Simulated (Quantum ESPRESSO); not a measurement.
**InNi2SbO6: parallel and opposed starts**

Aim: find out which collinear order of InNi2SbO6 costs least.

Method: LDA with U = 6 eV on Ni d (ortho-atomic projectors); plane waves with GBRV 1.5 LDA potentials, no spin-orbit coupling, in Quantum ESPRESSO 7.5.

**What experiment says.**

“Spin and Dipole Ordering in Ni2InSbO6 and Ni2ScSbO6 with corundum-related structure” (2013, arxiv:1304.0474) reports for Ni2InSbO6, trigonal corundum-related Ni3TeO6 type, by neutron powder diffraction (solid state reaction powder, 1.7 K): moment (ordered Ni moment, helical model, equal on both Ni sites) 1.89 ± 0.05 μB [refined within an incommensurate spiral model; moment direction in the basal plane not …].

This is a report of a sequence of runs, with most program output left out.

## 1. The starting structure

The structure is trigonal, space group R3 (No. 146). Conventional cell: a = 5.286 Å, b = 5.286 Å, c = 14.240 Å, α = 90.00°, β = 90.00°, γ = 120.00°. Nearest to In lie 6 O at 2.13 to 2.29 Å. Nearest to Ni lie 6 O at 2.05 to 2.15 Å. Ni has 6 O at 2.08 to 2.16 Å nearest. Nearest to Sb lie 6 O at 2.00 to 2.06 Å. O has 1 Sb at 2.00 Å and 2 Ni at 2.08 to 2.15 Å and 1 In at 2.29 Å nearest. Nearest to O lie 2 Ni at 2.05 to 2.16 Å and 1 Sb at 2.06 Å and 1 In at 2.13 Å. Farther neighbours and most contacts between anions are not listed.

The cell comes from Materials Project 2023-11-01, a database of computed structures, and need not be the stable phase.

## 2. Run 1 (ferro ++)

The signs are those of the starting moments on the seeded atoms, the atoms that are given a moment.

The input, pw.in:

```
&CONTROL
  calculation = 'scf'
  prefix = 'pwscf'
  outdir = './tmp'
  pseudo_dir = './pseudo'
  disk_io = 'nowf'
/
&SYSTEM
  ibrav = 0
  nat = 10
  ntyp = 4
  ecutwfc = 40
  ecutrho = 280
  nbnd = 66
  occupations = 'smearing'
  smearing = 'fd'
  degauss = 0.00367493
  nspin = 2
  starting_magnetization(1) = 0
  starting_magnetization(2) = 0.1111
  starting_magnetization(3) = 0
  starting_magnetization(4) = 0
/
&ELECTRONS
  conv_thr = 2d-08
  electron_maxstep = 150
  mixing_beta = 0.3
/
ATOMIC_SPECIES
In    114.8180 in_lda_v1.4.uspp.F.UPF
Ni     58.6934 ni_lda_v1.4.uspp.F.UPF
Sb    121.7600 sb_lda_v1.4.uspp.F.UPF
O      15.9990 o_lda_v1.2.uspp.F.UPF
CELL_PARAMETERS angstrom
   2.6431540372    1.5260256949    4.7466677741
  -2.6431540372    1.5260256949    4.7466677741
   0.0000000000   -3.0520513898    4.7466677741
ATOMIC_POSITIONS crystal
In      0.2056830000    0.2056830000    0.2056830000
Ni      0.9983680000    0.9983680000    0.9983680000
Ni      0.4931743300    0.4931743300    0.4931743300
Sb      0.6959510000    0.6959510000    0.6959510000
O       0.7864580000    0.0838620000    0.4128670000
O       0.0838620000    0.4128670000    0.7864580000
O       0.4128670000    0.7864580000    0.0838620000
O       0.3021400000    0.8828500000    0.6150450000
O       0.8828500000    0.6150450000    0.3021400000
O       0.6150450000    0.3021400000    0.8828500000
K_POINTS automatic
6 6 6 0 0 0
HUBBARD {ortho-atomic}
U Ni-3d 6.0000
```

On the command line:

```console
$ OMP_NUM_THREADS=1 mpirun -n 4 pw.x -nk 4 -in pw.in > pw.out
```

Elapsed: 3.5 min, on 4 MPI ranks of Arm Neoverse V2, shared host; peak memory 0.97 GiB.

Spin moment in the atom's sphere by atom:

| atom | spin moment in the atom's sphere (μB) |
| --- | --- |
| In1 | 0.00 |
| Ni2 | 1.68 |
| Ni3 | 1.69 |
| Sb4 | 0.00 |
| O5 | 0.08 |
| O6 | 0.08 |
| O7 | 0.08 |
| O8 | 0.08 |
| O9 | 0.08 |
| O10 | 0.08 |

Read from the output:

* smearing term TS: 1.32e-6 eV
* magnetization: 4 μB
* absolute magnetization: 4.065 μB
* final state: ferromagnetic

## 3. Start 2: antiferro +−

pw.in: that of step 2 with these lines changed.

```diff
@@ -10,6 +10,6 @@
   nat = 10
-  ntyp = 4
+  ntyp = 5
   ecutwfc = 40
   ecutrho = 280
-  nbnd = 66
+  nbnd = 64
   occupations = 'smearing'
@@ -20,4 +20,5 @@
   starting_magnetization(2) = 0.1111
-  starting_magnetization(3) = 0
+  starting_magnetization(3) = -0.1111
   starting_magnetization(4) = 0
+  starting_magnetization(5) = 0
 /
@@ -30,3 +31,4 @@
 In    114.8180 in_lda_v1.4.uspp.F.UPF
-Ni     58.6934 ni_lda_v1.4.uspp.F.UPF
+Ni1    58.6934 ni_lda_v1.4.uspp.F.UPF
+Ni2    58.6934 ni_lda_v1.4.uspp.F.UPF
 Sb    121.7600 sb_lda_v1.4.uspp.F.UPF
@@ -39,4 +41,4 @@
 In      0.2056830000    0.2056830000    0.2056830000
-Ni      0.9983680000    0.9983680000    0.9983680000
-Ni      0.4931743300    0.4931743300    0.4931743300
+Ni1     0.9983680000    0.9983680000    0.9983680000
+Ni2     0.4931743300    0.4931743300    0.4931743300
 Sb      0.6959510000    0.6959510000    0.6959510000
@@ -51,2 +53,3 @@
 HUBBARD {ortho-atomic}
-U Ni-3d 6.0000
+U Ni1-3d 6.0000
+U Ni2-3d 6.0000
```

The job ended after 3.5 min (4 MPI ranks; peak memory 0.89 GiB; 14 min of CPU time).

Spin moment in the atom's sphere by atom:

| atom | spin moment in the atom's sphere (μB) |
| --- | --- |
| In1 | 0.00 |
| Ni2 | 1.66 |
| Ni3 | -1.67 |
| Sb4 | 0.00 |
| O5 | 0.01 |
| O6 | 0.01 |
| O7 | 0.01 |
| O8 | 0.00 |
| O9 | 0.00 |
| O10 | 0.00 |

Read from the output:

```
smearing term TS       : 1.01e-7 eV
magnetization          : 0 μB
absolute magnetization : 3.768 μB
final state            : antiferromagnetic
```

## 4. Energies of the orders

An order is kept where moments of 0.15 μB or more survive with the typed signs; meshes match where a doubled cell samples the same k points as the first cell.

Orders:

| start | final state | typed order kept | energy over the lowest (meV a seeded atom) | largest site moment (μB) | net moment (μB a cell of the first run) | mesh matched | CPU time (s) |
| --- | --- | --- | --- | --- | --- | --- | --- |
| ferro ++ | ferromagnetic | yes | 25.11 | 1.687 | 4 | yes | 838.8 |
| antiferro +- | antiferromagnetic | yes | 0 | 1.671 | 0 | yes | 829.4 |

## 5. The lowest state again, with its states saved

pw.in: that of step 3 with these lines changed.

```diff
@@ -5,3 +5,3 @@
   pseudo_dir = './pseudo'
-  disk_io = 'nowf'
+  disk_io = 'low'
 /
@@ -9,2 +9,3 @@
   ibrav = 0
+  celldm(1) = 8
   nat = 10
@@ -13,3 +14,3 @@
   ecutrho = 280
-  nbnd = 64
+  nbnd = 68
   occupations = 'smearing'
@@ -35,6 +36,6 @@
 O      15.9990 o_lda_v1.2.uspp.F.UPF
-CELL_PARAMETERS angstrom
-   2.6431540372    1.5260256949    4.7466677741
-  -2.6431540372    1.5260256949    4.7466677741
-   0.0000000000   -3.0520513898    4.7466677741
+CELL_PARAMETERS alat
+   0.6243546544384    0.3604713278128    1.1212377622045
+  -0.6243546544384    0.3604713278128    1.1212377622045
+   0.0000000000000   -0.7209426556257    1.1212377622045
 ATOMIC_POSITIONS crystal
```

Elapsed: 3.7 min, on 4 MPI ranks; peak memory 1 GiB; 15 min of CPU time.

Numbers from this step:

- smearing term TS: 1.01e-7 eV
- magnetization: 0 μB
- absolute magnetization: 3.768 μB
- final state: antiferromagnetic
- largest moment: 1.671 μB

## 6. Another way to count moments

projwfc.x projects the saved states on orthogonalised atomic orbitals of the pseudopotential files.

It took 4 s on 4 MPI ranks; peak memory 0.35 GiB; 17 s of CPU time.

| atom | moment in the sphere (μB) | Löwdin moment (μB) | Löwdin charge (e) |
| --- | --- | --- | --- |
| In1 | 0.001 | 0.003 | 11.841 |
| Ni2 | 1.662 | 1.698 | 17.738 |
| Ni3 | -1.671 | -1.708 | 17.704 |
| Sb4 | -0.001 | -0.001 | 12.870 |
| O5 | 0.006 | 0.007 | 6.599 |
| O6 | 0.006 | 0.007 | 6.599 |
| O7 | 0.006 | 0.007 | 6.599 |
| O8 | -0.004 | -0.004 | 6.583 |
| O9 | -0.004 | -0.004 | 6.583 |
| O10 | -0.004 | -0.004 | 6.583 |

## 7. Occupations of the corrected shells in the lowest state

Occupations of the Hubbard shells:

| block | type | shell | spin | electrons | occupation numbers |
| --- | --- | --- | --- | --- | --- |
| 2 | Ni1 | 3d | up | 4.972 | 0.993 0.994 0.994 0.995 0.995 |
| 2 | Ni1 | 3d | down | 3.277 | 0.155 0.155 0.988 0.990 0.990 |
| 3 | Ni2 | 3d | up | 3.269 | 0.150 0.150 0.989 0.990 0.990 |
| 3 | Ni2 | 3d | down | 4.973 | 0.994 0.994 0.994 0.996 0.996 |

## 8. Summary of results

| Item | Value |
| --- | --- |
| lowest state found | antiferromagnetic (from antiferro +-) |
| largest site moment | 1.67 μB |
| next state with moments | ferromagnetic, 25.1 meV a seeded atom higher |

What this shows: The largest moment reads 1.67 μB in the sphere and 1.71 μB by Löwdin projection; a site moment hangs on how space is shared out. Only these 2 starts were compared; other wavevectors, canted and longer-period orders were not. A computed site moment is spin alone and hangs on the region that is counted: the program's spheres do not touch and miss the tail of the moment. Measured moments hold any orbital part as well, and belong to the order of the sample, which need not be the order of this run.

Computed beside measured:

| quantity | measured | in the sphere | projected shell |
| --- | --- | --- | --- |
| moment (Ni) (μB) | 1.89 | 1.67 (-11.6 %) | 1.70 (-9.9 %) |

Measured values from arxiv:1304.0474 (2013).

**Verdict.** For the moment, of the levels listed nearest comes projected shell (-9.9 %) and farthest in the sphere (-11.6 %). No cell relaxation is part of this session.

[Logs and program files are shortened in this print: banners, set-up blocks, solver, clock and traceback lines can be left out without a mark of their own.]

[Logs are printed without paths, hosts, clocks, repeated set-up lines and the standing remarks that a program may print on its own settings, such as how far it seeks lower states.]

[Hosts, paths, dates, database ids (printed as entryN), source tags and the programs' standing remarks are cut or masked in the printed files.]

[Where a cell is said to come from a database of computed structures, the database is the Materials Project.]
